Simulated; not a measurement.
# The vacancy V_S in MgSc2S4 (Fd-3m) at charge +2, part 2 of 2

How does the lattice of MgSc2S4 (Fd-3m) respond to V_S at charge +2, and which states lie at the filling edge? The model is a cell of 56 host atoms with 1 S taken out.

Plane-wave PAW DFT, PBEsol; relaxation and single points of a defect supercell at fixed charge in a uniform background.

So far: The starting structure; Geometry, PBEsol.

**3. Single point on the relaxed structure**

Level of this step: plane-wave PAW DFT, PBEsol; single point of a charged defect supercell on the structure relaxed with PBEsol.

The relaxed structure is kept and the sampling changed to a 2×2×2 shifted mesh. This run also reports how far each state near the gap is spread.

The sampling is now a 2×2×2 shifted mesh.

Input file qp2.point/input.yaml:

```yaml
crystal:
  checkpoint: "../qp2.relax.run"
  host: checkpoint
total_charge: 2
basis:
  ecutwfc: 420
  xc_grid: 2
hamiltonian:
  xc: pbesol
kpoints:
  mp_grid: { grid: [2, 2, 2], shift: [0.5, 0.5, 0.5] }
scf:
  occupations: { method: fermi_dirac, width: 0.01 }
  max_iter: 60
output:
  forces: true
  eigenvalues: true
  charged_corrections:
    epsilon: 6.61
    static_epsilon: 15.67
    defect_position: [0.383083, 0.616917, 0.616917]
  eigenstates: { localisation: true }
  populations: true
checkpoint:
  read: "../qp2.relax.run"
  write: "../qp2.point.run"
  compress: false
  write_wavefunctions: false
  write_every: 100000
```

Run with:

```bash
dft run input.yaml --threads 4 --pin off --max-ram 7536MiB --backend cpu --events-out ev --progress --plain --runs-dir out
```

Numbers of over 12 decimals in the logs are rounded to 6 here.

The program printed:

```text
[...]
crystal.checkpoint: the structure is that of <dir>, a `relax` run, at its step 14: its result, under pbesol at a charge of 2 e; 55 atoms read, 0 with a starting moment; crystal.structure_sha256 for this input is
[...]
Crystal: 55 atoms, lattice volume = 1184.527 Å³
Basis set: ecut = 420 eV, 23031 PW (Γ), exchange–correlation on 144×144×144 points (8 copies of the dense FFT grid, shifted against one another)
Bands: 275, of which v1, the nominal top of the filled ones, is band 220 counted from 1 (219 counted from 0)
Symmetry: 1 space group operations
[...]
k-points: 4 of 8 (time reversal used)
[...]
Stability of the state it starts from, as read at its close in the unpolarized treatment: not read negative (Ritz values of 1 − χ₀K, real part plus size of imaginary part, from 1.1 to 1.5, by its mixing steps under no symmetry)
[...]
iter 1 solved again at ethr=9.63e-7 eV; its pass at ethr=3.10e-3 eV (dr2=4.24e-3 eV) is discarded
[...]
SCF iter   7: F=-76623.367237 eV  HF=-76623.367237 eV  |F-HF|=4.22e-8  |Δ(HF+E_count)|=   1.53e-7  Δρ=1.20e-6  dr2=4.07e-8  ethr=2.27e-11  ⟨swp⟩=7.2  Hψ=3871  notcnv=0
SCF 1 converged in 7 iterations: F = -76623.367237 eV  dr2 = 4.07e-8
[...]
SCF converged after 7 iterations
Free energy (F): -76623.367237 eV
[...]
Internal energy: -76623.367237 eV  (E = F + TS)
E sigma→0 (E₀):  -76623.367237 eV
Fermi energy:    6.586019 eV
[...]
--- Forces (eV/Å), atoms counted from 1 ---
  atom   1  Mg    -0.01624987     0.00342239     0.00602049
  atom   2  Mg    -0.00374409    -0.00285082    -0.00288304
  [... 9 atoms left out ...]
  atom  12  Sc     0.04489920    -0.00211211    -0.00253748
  atom  13  Sc     0.00253685     0.01171918    -0.00021311
  [... 4 atoms left out ...]
  atom  18  Sc     0.00257518     0.00028886     0.01228038
  [... 9 atoms left out ...]
  atom  28  S      0.00767364    -0.00712478     0.00810875
  atom  29  S      0.00708761     0.00778491    -0.00744780
  [... 9 atoms left out ...]
  atom  39  S     -0.02157403    -0.00013176     0.00257483
  atom  40  S     -0.00752807    -0.01957242    -0.01962476
  [... 6 atoms left out ...]
  atom  47  S     -0.01074337    -0.00295444     0.00314873
  [... 1 atom left out ...]
  atom  49  S      0.00296283     0.00073664     0.00874299
  [... 4 atoms left out ...]
  atom  54  S     -0.02152020     0.00252043    -0.00025687
  [... 1 atom left out ...]
  max |Σ_I F_I| component: 1.18e-4 eV/Å
--- Charged-cell corrections in eV (Makov–Payne, q = +2.000 e, ε = 6.610 of the electrons, 15.670 with the ions) ---
[...]
E_corr1          = +1.168343  (monopole, q²α_M/2εL)
  F Makov-Payne    = n/a  (the rows are of the electrons' constant alone; dft place-levels tells what screens the charge)
[...]
--- Band table (eV) ---
[...]
[... further k-points left out ...]
--- Löwdin populations: 55 sites ---
  site symbol       q [e]
     0     Mg      8.5544
     1     Mg      8.5474
  [... 9 atoms left out ...]
    11     Sc     10.1456
    12     Sc     10.1474
  [... 4 atoms left out ...]
    17     Sc     10.1474
  [... 9 atoms left out ...]
    27      S      6.6780
    28      S      6.6780
  [... 9 atoms left out ...]
    38      S      6.6956
    39      S      6.6938
  [... 6 atoms left out ...]
    46      S      6.6783
  [... 1 atom left out ...]
    48      S      6.6780
  [... 4 atoms left out ...]
    53      S      6.6956
  [... 1 atom left out ...]
  spilling = 0.004902 (of n_electrons = 440.000000)
```

Run time: 68 s. Hardware: 4 threads of Arm Neoverse V2, shared host; peak memory 5.2 GiB.

The column dr2 measures how far the density is from self-consistency, as an energy; F and HF (Harris–Foulkes) agree once it is small.

Under PBEsol at a 2×2×2 shifted mesh the largest force component on this structure is 0.04 eV/Å.

States next to the filling edge at the first k-point, on the run's own zero (eigenstates.tsv). The participation number counts the atoms that a state is spread over, of 55; bands count from 0.

```
spin  band  energy (eV)  occupation  participation  largest share on  share
both   214        5.082        2.00           23.0               S25   0.10
both   215        5.221        2.00           34.9               S28   0.05
both   216        5.238        2.00           27.7               S30   0.09
both   217        5.343        2.00           28.6               S28   0.06
both   218        5.522        2.00           35.3               S41   0.04
both   219        5.566        2.00           29.9               S30   0.06
both   220        7.633        0.00           35.1               Sc9   0.05
both   221        7.672        0.00           26.9              Sc24   0.08
both   222        7.700        0.00           28.3              Sc14   0.07
both   223        7.863        0.00           28.1              Sc23   0.07
both   224        7.874        0.00           29.1              Sc12   0.07
```

Under PBEsol at the first k-point of a 2×2×2 shifted mesh, the highest filled state is spread over 30 of 55 atoms, and the lowest empty one, 2.07 eV above it, is spread over 35 of 55 atoms.

Valence electrons by atom (Löwdin), nearest atoms first, with the excess over far atoms of the same element, which can also hold differences between inequivalent host sites (the log counts sites from 0):

```
atom  distance from the centre (Å)  electrons  excess
Sc12                          2.91     10.146  -0.016
Sc18                          2.92     10.147  -0.014
Sc13                          2.93     10.147  -0.014
 S40                          3.38      6.694   0.001
 S39                          3.38      6.696   0.003
 S54                          3.39      6.696   0.003
 S29                          3.75      6.678  -0.015
 S28                          3.75      6.678  -0.015
```

**4. A twin run**

The first relaxation is repeated from another random start, with a change in its input.

Input file qp2.try0/input.yaml:

```yaml
crystal:
  lattice:
    - [10.58071308, 0.0, 0.0]
    - [0.0, 10.58071308, 0.0]
    - [0.0, 0.0, 10.58071308]
  atoms:
    - { symbol: Mg, position: [0.0, 0.0, 0.0] }
    - { symbol: Mg, position: [0.0, 0.5, 0.5] }
[... 3 atom lines left out ...]
    - { symbol: Mg, position: [0.25, 0.75, 0.75] }
[... 5 atom lines left out ...]
    - { symbol: Sc, position: [0.625, 0.625, 0.625] }
    - { symbol: Sc, position: [0.375, 0.375, 0.625] }
[... 4 atom lines left out ...]
    - { symbol: Sc, position: [0.375, 0.625, 0.375] }
[... 9 atom lines left out ...]
    - { symbol: S, position: [0.36691722, 0.36691722, 0.86691722] }
    - { symbol: S, position: [0.36691722, 0.86691722, 0.36691722] }
[... 9 atom lines left out ...]
    - { symbol: S, position: [0.61691722, 0.61691722, 0.38308278] }
    - { symbol: S, position: [0.38308278, 0.38308278, 0.38308278] }
[... 3 atom lines left out ...]
    - { symbol: S, position: [0.13308278, 0.36691722, 0.63308278] }
[... 2 atom lines left out ...]
    - { symbol: S, position: [0.63308278, 0.86691722, 0.63308278] }
[... 3 atom lines left out ...]
    - { symbol: S, position: [0.63308278, 0.63308278, 0.86691722] }
[... 2 atom lines left out ...]
    - { symbol: S, position: [0.61691722, 0.38308278, 0.61691722] }
    - { symbol: S, position: [0.61691722, 0.88308278, 0.11691722] }
  host:
    repeats: [1, 1, 1]
    atoms:
      - { symbol: Mg, position: [0.0, 0.0, 0.0] }
      - { symbol: Mg, position: [0.0, 0.5, 0.5] }
      # ... 54 more atoms of the perfect host
total_charge: 2
basis:
  ecutwfc: 420
  xc_grid: 2
hamiltonian:
  xc: pbesol
kpoints:
  mp_grid: { grid: [1, 1, 1], shift: [0.25, 0.25, 0.25] }
scf:
  occupations: { method: fermi_dirac, width: 0.2 }
  max_iter: 60
output:
  forces: true
  charged_corrections:
    epsilon: 6.61
    static_epsilon: 15.67
    defect_position: [0.383083, 0.616917, 0.616917]
relax:
  f_tol: 0.02
  max_steps: 40
  random_displacement: { amplitude: 0.05, seed: 6459 }
```

The program printed:

```text
[...]
band count auto-derived: 293 (N_el = 440.0; filled up to band 220; 275 by the electrons, moments and atoms)
[...]
Crystal: 55 atoms, lattice volume = 1184.527 Å³
Basis set: ecut = 420 eV, 23031 PW (Γ), exchange–correlation on 144×144×144 points (8 copies of the dense FFT grid, shifted against one another)
Bands: 293, of which v1, the nominal top of the filled ones, is band 220 counted from 1 (219 counted from 0)
Symmetry: 1 space group operations
k-points: 1
[...]
SCF iter   1: F=—  HF=-76621.910643 eV  |F-HF|=—  |Δ(HF+E_count)|=         —  Δρ=1.02e-2  dr2=3.39e0  ethr=1.77e-3  ⟨swp⟩=5.0  Hψ=1123  notcnv=0
[...]
SCF iter  10: F=-76621.134560 eV  HF=-76621.134565 eV  |F-HF|=4.89e-6  |Δ(HF+E_count)|=   3.40e-6  Δρ=1.66e-5  dr2=9.79e-6  ethr=2.27e-9  ⟨swp⟩=4.0  Hψ=747  notcnv=0
SCF 1 converged in 10 iterations: F = -76621.134560 eV  dr2 = 9.79e-6
[...]
relax step   1: F+E_penalty+E_count = -76621.13456040 eV  Δ(F+E_penalty+E_count) = +0.000e0 eV  max|allowed force component| = 2.021e0 eV/Å  Δτ_max = 0.0000 Å  (10 SCF iters, dr2 threshold 1.00e-5 eV, accepted)
[...]
relax step   2: F+E_penalty+E_count = -76622.37825090 eV  Δ(F+E_penalty+E_count) = -1.244e0 eV  max|allowed force component| = 8.305e-1 eV/Å  Δτ_max = 0.1948 Å  (6 SCF iters, dr2 threshold 1.00e-4 eV, accepted)
[...]
[... 9 atoms left out ...]
  atom  28  S     -0.00454102    -0.00071771     0.00242906
  [... 10 atoms left out ...]
  atom  39  S      0.00444498    -0.00061663    -0.00384192
  atom  40  S      0.00132618    -0.00305693    -0.00484974
  [... 3 atoms left out ...]
  atom  44  S     -0.00341900    -0.00081646     0.00393151
  [... 4 atoms left out ...]
  atom  49  S     -0.00205486     0.00451772    -0.00097681
  [... 4 atoms left out ...]
  atom  54  S      0.00520927    -0.00283887    -0.00123617
  [... 1 atom left out ...]
  max |Σ_I F_I| component: 1.14e-4 eV/Å
--- Charged-cell corrections in eV (Makov–Payne, q = +2.000 e, ε = 15.670) ---
[...]
E_corr1          = +0.492836  (monopole, q²α_M/2εL)
[...]
--- Band table (eV) ---
[...]
--- Relaxed structure (13 steps of the walk, 13 accepted, 0 SCFs on fresh bases) ---
  F+E_penalty+E_count = -76623.37725380 eV   max|allowed force component| = 1.104e-2 eV/Å
  atoms:
    - { symbol: Mg, position: [-0.011656, 0.011774, 0.011772] }
    - { symbol: Mg, position: [0.010620, 0.495292, 0.495280] }
[...]
- { symbol: Mg, position: [0.159477, 0.840152, 0.840146] }
[...]
- { symbol: Sc, position: [0.658297, 0.625376, 0.625362] }
    - { symbol: Sc, position: [0.375094, 0.340573, 0.625162] }
[...]
- { symbol: Sc, position: [0.375099, 0.625166, 0.340552] }
[...]
- { symbol: S, position: [0.367305, 0.361145, 0.861484] }
    [... 10 atoms left out ...]
    - { symbol: S, position: [0.609535, 0.621066, 0.390854] }
    - { symbol: S, position: [0.379226, 0.391298, 0.391306] }
    [... 3 atoms left out ...]
    - { symbol: S, position: [0.138447, 0.360604, 0.632622] }
    [... 4 atoms left out ...]
    - { symbol: S, position: [0.138444, 0.632622, 0.360597] }
    [... 4 atoms left out ...]
    - { symbol: S, position: [0.609527, 0.390857, 0.621062] }
    [... 1 atom left out ...]
[key lines of the parts left out:]
SCF converged after 7 iterations
Free energy (F): -76623.377254 eV
Fermi energy:    6.575762 eV
```

Wall time 2.7 min (4 threads); peak memory 2 GiB.

The run converged with other settings, drawn as a test and not checked for convergence; the results below rest on the first set.

What was changed: wide smearing.

Its energy stands 0.016 eV below that of the sound run, in free energy, which holds the smearing's entropy term.

From the caveats of place-levels on the PBEsol run of this state at a 2×2×2 shifted mesh, each cut to its opening words:

- charge +2: it parts from the run at its places by a charge that spreads by about 3.9 Å along one vector (1.8 Å or more is wide), by its potential at epsilon 6.61, taken [...]
- charge +2: the far atoms show a dipole or second moment of the defect's charge, for which the correction takes or leaves out 0.053 eV: further moments aren't read, and [...]

**5. What came out**

```yaml
charge: +2
total_moment: none, the run has no spin polarisation
energy_gained_in_the_first_finished_relaxation_of_this_state_as_set_up: 2.52 eV, from the randomly displaced start
largest_displacement_from_the_ideal_sites: 1.65 Å
atoms_nearest_to_the_centre: Sc 2.91, Sc 2.92, Sc 2.93, S 3.38, S 3.38, S 3.39 Å
highest_filled_state_at_the_first_k_point: spread over 30 of 55 atoms
lowest_empty_state_at_the_first_k_point: 2.07 eV above it, spread over 35 of 55 atoms
```

What this shows: At charge +2 the cell relaxes by 2.52 eV from its start (a figure that depends in part on that start) in its first finished relaxation; after the last one (PBEsol) atoms stand up to 1.65 Å from the ideal sites; at the first k-point the highest filled state is spread over 30 of 55 atoms and the lowest empty one lies 2.07 eV above it. place-levels (PBEsol) holds charge +2 at 0 μB, and puts (+2/+1) at 1.86 eV (no change of the lowest state) above the valence top, with a gap of 1.46 eV. The energy fell by 2.520 eV from the randomly displaced start; against the sites as typed, Mg6 ends farthest off, by 1.65 Å, once the mean shift is taken out. Against a neutral run at the same places, place-levels reads the difference in charge as wide (3.91 Å where it is widest against the cell, wide from 1.83 Å); the carrier so read can be that of either run. What this leaves open: PBEsol makes the gap too small and tends to spread out bound carriers.

[Logs are printed without paths, hosts, clocks, repeated set-up lines and the standing remarks that a program may print on its own settings, such as how far it seeks lower states.]

[Hosts, paths, dates, database ids (printed as entryN), source tags and the programs' standing remarks are cut or masked in the printed files.]

[A defect's name tells the site on which it was built; relaxed atoms can leave that site.]

[For some hosts the program warned that the k-mesh of the response run may be too coarse for force constants and the static dielectric constant; such warnings are not shown here.]
